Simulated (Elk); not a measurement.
**RbBr (Fm-3m): optical spectra by all-electron TDDFT kernels and BSE**

Aim: the absorption spectrum of RbBr (Fm-3m) from independent particles, RPA, two TDDFT kernels and the Bethe-Salpeter equation.

Program: Elk 11.2.3 (patched build). Level of theory: PBE with a scissors shift, linear response and BSE, all-electron APW+lo. Results are calculated unless marked as measured.

Most raw output is cut from this account.

The database entry behind the starting cell differs from later determinations by our own check (about 0.5 % short), so it need not match the best structure at ambient conditions.

## (1) The structure

It takes space group Fm-3m (No. 225, cubic). The conventional cell has a = 6.854 Å, b = 6.854 Å, c = 6.854 Å, α = 90.00°, β = 90.00°, γ = 90.00°. Nearest to Rb lie 6 Br at 3.43 Å. Nearest to Br lie 6 Rb at 3.43 Å. Farther neighbours and most contacts between anions are not listed.

As a file:

```cif
data_structure
_symmetry_space_group_name_H-M 'P 1'
_symmetry_Int_Tables_number 1
_cell_length_a 4.8465
_cell_length_b 4.8465
_cell_length_c 4.8465
_cell_angle_alpha 60.000
_cell_angle_beta 60.000
_cell_angle_gamma 60.000
_cell_volume 80.50
loop_
_atom_site_label
_atom_site_type_symbol
_atom_site_fract_x
_atom_site_fract_y
_atom_site_fract_z
_atom_site_occupancy
Rb1 Rb 0.00000 0.00000 0.00000 1
Br2 Br 0.50000 0.50000 0.50000 1
```

The cell and positions come from the Crystallography Open Database and are kept as given unless a step says otherwise.

## (2) Ground state

Contents of elk.in:

```
tasks
  0

xctype
  20

rgkmax
  8.5

gmaxvr
  18.0

lmaxapw
  10

lmaxo
  8

nxlo
  2

lorbcnd
  .true.

autolinengy
  .true.

tshift
  .false.

ngridk
  6 6 6

swidth
  0.0005

maxscl
  80

sppath
  './'

avec
  0.0000000000 6.4760914291 6.4760914291
  6.4760914291 0.0000000000 6.4760914291
  6.4760914291 6.4760914291 -0.0000000000

atoms
  2
  'Rb.in'
  1
  0.0000000000 0.0000000000 0.0000000000
  'Br.in'
  1
  0.5000000000 0.5000000000 0.5000000000
```

Command:

```console
$ OMP_NUM_THREADS=4 elk > log
```

The job ended after 14 s (4 threads of Arm Neoverse V1, shared host; peak memory 0.23 GiB; 39 s of CPU time).

Gap 4.37 eV, least direct gap 4.37 eV on this mesh.

## (3) TB09 potential

The TB09 potential is fitted to give wider gaps than a GGA at the cost of a density functional; the difference of the two least direct gaps sets the scissors shift.

Edit elk.in of step 2 so:

```diff
@@ -4,3 +4,3 @@
 xctype
-  20
+  100 208 12
 
@@ -18,9 +18,3 @@
 
-nxlo
-  2
-
 lorbcnd
-  .true.
-
-autolinengy
   .true.
@@ -37,3 +31,12 @@
 maxscl
-  80
+  35
+
+mixtype
+  3
+
+epspot
+  1.e-5
+
+epsengy
+  1.0
```

Command:

```console
$ OMP_NUM_THREADS=4 elk > log
```

Wall time 55 s (4 threads); peak memory 0.27 GiB.

Gap 6.88 eV, least direct gap 6.88 eV on this mesh. The potential's own target was not met, but the gap had settled. The shift taken is 2.513 eV.

## (4) Shifted mesh for spectra

Spectra converge faster on a mesh shifted off the symmetry points, so the states are solved again there.

Edit elk.in of step 3 so:

```diff
@@ -4,3 +4,3 @@
 xctype
-  100 208 12
+  20
 
@@ -18,3 +18,9 @@
 
+nxlo
+  2
+
 lorbcnd
+  .true.
+
+autolinengy
   .true.
@@ -25,3 +31,3 @@
 ngridk
-  6 6 6
+  4 4 4
 
@@ -31,12 +37,9 @@
 maxscl
-  35
+  80
 
-mixtype
-  3
+vkloff
+  0.05 0.15 0.25
 
-epspot
-  1.e-5
-
-epsengy
-  1.0
+nempty
+  10
```

Command:

```console
$ OMP_NUM_THREADS=4 elk > log
```

The job ended after 36 s (4 threads; peak memory 0.25 GiB; 2.1 min of CPU time).

Gap 4.45 eV, least direct gap 4.45 eV on this mesh.

## (5) Independent particles

The simplest spectrum: a sum over transitions, no local fields.

Edit elk.in of step 4 so:

```diff
@@ -1,3 +1,4 @@
 tasks
-  0
+  120
+  121
 
@@ -33,8 +34,2 @@
 
-swidth
-  0.0005
-
-maxscl
-  80
-
 vkloff
@@ -44,2 +39,20 @@
   10
+
+swidth
+  0.00551
+
+scissor
+  0.09235
+
+gmaxrf
+  2.5
+
+wplot
+  317 100 0
+  0.0 0.5837
+
+optcomp
+  1 1
+  2 2
+  3 3
```

Command:

```console
$ OMP_NUM_THREADS=4 elk > log
```

Run time: 2 s. Hardware: 4 threads; peak memory 0.18 GiB; 6.9 s of CPU time.

ε(0) = 2.41, tallest peak 4.01 at 11.62 eV.

## (6) RPA with local fields

Local fields come in through the Hartree kernel.

Edit elk.in of step 5 so:

```diff
@@ -1,4 +1,3 @@
 tasks
-  120
-  121
+  320
 
@@ -47,3 +46,3 @@
 gmaxrf
-  2.5
+  1.5
 
@@ -57,2 +56,5 @@
   3 3
+
+fxctype
+  1
```

Command:

```console
$ OMP_NUM_THREADS=4 elk > log
```

Elapsed: 7.6 s, on 4 threads; peak memory 0.19 GiB.

ε(0) = 2.11, tallest peak 2.85 at 12.43 eV.

## (7) Bootstrap kernel

The bootstrap kernel is long-ranged and tied to the screening, and can bind an exciton.

Edit elk.in of step 6 so:

```diff
@@ -58,3 +58,3 @@
 fxctype
-  1
+  210
```

Command:

```console
$ OMP_NUM_THREADS=4 elk > log
```

The job ended after 7.8 s (4 threads; peak memory 0.19 GiB).

ε(0) = 2.48, tallest peak 4.62 at 7.97 eV.

## (8) Adiabatic LDA kernel

A local kernel lacks the 1/q² term that binds excitons in a solid.

Edit elk.in of step 7 so:

```diff
@@ -58,3 +58,3 @@
 fxctype
-  210
+  3
```

Command:

```console
$ OMP_NUM_THREADS=4 elk > log
```

Wall time 11 s (4 threads); peak memory 0.2 GiB; 32 s of CPU time.

ε(0) = 2.20, tallest peak 3.29 at 12.38 eV.

## (9) Inverse dielectric matrix

The static inverse dielectric matrix screens the electron-hole attraction in the next steps.

Edit elk.in of step 8 so:

```diff
@@ -1,3 +1,3 @@
 tasks
-  320
+  180
 
@@ -46,3 +46,3 @@
 gmaxrf
-  1.5
+  2.5
 
@@ -56,5 +56,2 @@
   3 3
-
-fxctype
-  3
```

Command:

```console
$ OMP_NUM_THREADS=4 elk > log
```

Wall time 2.1 min (4 threads); peak memory 0.19 GiB.

## (10) BSE

Light makes an electron and a hole together. The Bethe-Salpeter equation adds their screened attraction and their exchange, in a window of bands around the gap.

Edit elk.in of step 9 so:

```diff
@@ -1,3 +1,5 @@
 tasks
-  180
+  185
+  186
+  187
 
@@ -57,2 +59,8 @@
 
+nvbse
+  3
+
+ncbse
+  3
+
 sppath
```

Command:

```console
$ OMP_NUM_THREADS=4 elk > log
```

Elapsed: 60 s, on 4 threads; peak memory 0.21 GiB; 4.3 min of CPU time.

ε(0) = 1.84, tallest peak 4.06 at 7.11 eV; lowest state 5.787 eV.

The ε₂, BSE has structure finer than the step of the table below, so its rows give means over 0.5 eV, whole bins alone (the curve runs from 0 to 15.8 eV). Peaks (eV: height): 5.81: 3.98, 6.61: 4.01, 7.11: 4.06, 8.72: 1.84, 10.07: 2.00.

Broadening 0.15 eV; scissors 2.51 eV from TB09; shifted mesh; transition window only; mean of xx, yy and zz. Limits: finite bands, cutoff and mesh; exciton not shown settled in the k mesh. ε₂, BSE against photon energy; means over each step:

```csv
photon energy (eV),"ε₂, BSE"
0.5,0.00257
1.0,0.00532
1.5,0.00847
2.0,0.0123
2.5,0.0173
3.0,0.0244
3.5,0.0352
4.0,0.0538
4.5,0.0924
5.0,0.209
5.5,1.28
6.0,2.14
6.5,2.60
7.0,2.98
7.5,1.62
8.0,1.56
8.5,1.38
9.0,1.19
9.5,0.718
10.0,1.53
10.5,0.994
11.0,0.462
11.5,0.144
12.0,0.0547
12.5,0.0333
13.0,0.0235
13.5,0.0178
14.0,0.0141
14.5,0.0114
15.0,0.00949
15.5,0.00801
```

## (11) BSE, triplet (no exchange term)

Edit elk.in of step 10 so:

```diff
@@ -65,2 +65,5 @@
 
+hxbse
+  .false.
+
 sppath
```

Command:

```console
$ OMP_NUM_THREADS=4 elk > log
```

Elapsed: 51 s, on 4 threads; peak memory 0.2 GiB; 3.4 min of CPU time.

The lowest triplet lies at 5.712 eV; without spin-orbit coupling triplets are dark, so no spectrum is read.

## (12) BSE, no direct term

Edit elk.in of step 11 so:

```diff
@@ -65,3 +65,3 @@
 
-hxbse
+hdbse
   .false.
```

Command:

```console
$ OMP_NUM_THREADS=4 elk > log
```

Run time: 12 s. Hardware: 4 threads; peak memory 0.21 GiB.

ε(0) = 1.62, tallest peak 3.18 at 9.92 eV; lowest state 6.972 eV.

## (13) BSE, fewer transitions

Edit elk.in of step 12 so:

```diff
@@ -60,9 +60,6 @@
 nvbse
-  3
+  2
 
 ncbse
-  3
-
-hdbse
-  .false.
+  2
```

Command:

```console
$ OMP_NUM_THREADS=4 elk > log
```

Run time: 40 s. Hardware: 4 threads; peak memory 0.19 GiB; 2.9 min of CPU time.

ε(0) = 1.56, tallest peak 4.70 at 6.66 eV; lowest state 5.873 eV.

## (14) BSE, beyond Tamm-Dancoff

Edit elk.in of step 13 so:

```diff
@@ -60,6 +60,9 @@
 nvbse
-  2
+  3
 
 ncbse
-  2
+  3
+
+bsefull
+  .true.
```

Command:

```console
$ OMP_NUM_THREADS=4 elk > log
```

Elapsed: 1.8 min, on 4 threads; peak memory 0.23 GiB.

ε(0) = 1.84, tallest peak 4.08 at 7.06 eV; lowest state 5.786 eV.

## (15) BSE, another G cutoff than the screening file's

Edit elk.in of step 14 so:

```diff
@@ -48,3 +48,3 @@
 gmaxrf
-  2.5
+  3.5
 
@@ -64,5 +64,2 @@
   3
-
-bsefull
-  .true.
```

Command:

```console
$ OMP_NUM_THREADS=4 elk > log
```

It took 12 s on 4 threads; peak memory 0.21 GiB.

The run stopped with an error after 12 s.

The program's words: Error(getcfgq): the file is not of this copy's label : EPSINV.OUT make it anew with this program

The fault put into this input: another G cutoff than the screening file's.

## (16) The spectra together

All on the shifted 4×4×4 mesh, broadened by 0.15 eV. Times are wall times on 4 threads of Arm Neoverse V1, shared host, good to a factor of about two. BSE times leave out the screening step.

```csv
level,ε(0),tallest peak (eV),height,lowest state (eV),binding (eV),time
independent particles,2.41,11.62,4.01,-,-,2 s
RPA with local fields,2.11,12.43,2.85,-,-,7.6 s
bootstrap kernel,2.48,7.97,4.62,-,-,7.8 s
adiabatic LDA kernel,2.20,12.38,3.29,-,-,11 s
BSE,1.84,7.11,4.06,5.787,1.180,60 s
"BSE, triplet (no exchange term)",-,-,-,5.712,1.254,51 s
"BSE, no direct term",1.62,9.92,3.18,6.972,-0.005,12 s
"BSE, fewer transitions",1.56,6.66,4.70,5.873,1.094,40 s
"BSE, beyond Tamm-Dancoff",1.84,7.06,4.08,5.786,1.180,1.8 min
```

## (17) Results

| Property | Result |
| --- | --- |
| PBE gap | 4.37 eV |
| TB09 gap | 6.88 eV (loop not fully converged; the shift rests on it) |
| lowest exciton, BSE | 5.79 eV (not settled in the k mesh) |
| kernel nearest to BSE | bootstrap kernel |

In words: Judged by the weight under ε₂ up to 1 eV above the direct gap, bootstrap kernel comes nearest to BSE (36 % of it); the others hold 12 % (independent particles), 11 % (adiabatic LDA kernel) and 10 % (RPA with local fields). BSE puts the lowest exciton at 5.79 eV, 1.18 eV under the least direct gap on this mesh; one mesh cell's Coulomb term is 1.12 eV, so the binding is not shown settled. Local fields lower ε(0) from 2.41 to 2.11. BSE gives 1.84 from its narrow window of bands, against 1.62 without the direct term. No kernel puts its tallest peak under the direct gap; smaller peaks under it are not judged by this test. The variant «triplet (no exchange term)» moves the lowest state by −0.074 eV. The variant «no direct term» moves the lowest state by +1.185 eV. The variant «fewer transitions» moves the lowest state by +0.086 eV. The variant «beyond Tamm-Dancoff» moves the lowest state by under 1 meV. The mesh is coarse, so peak shapes are jagged and only trends between levels carry over. The shifted mesh breaks the symmetry, so axes that should agree can differ.

[Paths, hosts, dates, memory and timing lines, banners, echoed tables and standing remarks are left out of the program output.]

[Logs are printed without paths, hosts, clocks, repeated set-up lines and the standing remarks that a program may print on its own settings, such as how far it seeks lower states.]

[Runs of the session that timed out or met a known fault of the program may be left out.]

[Hosts, paths, dates, database ids (printed as entryN), source tags and the programs' standing remarks are cut or masked in the printed files.]
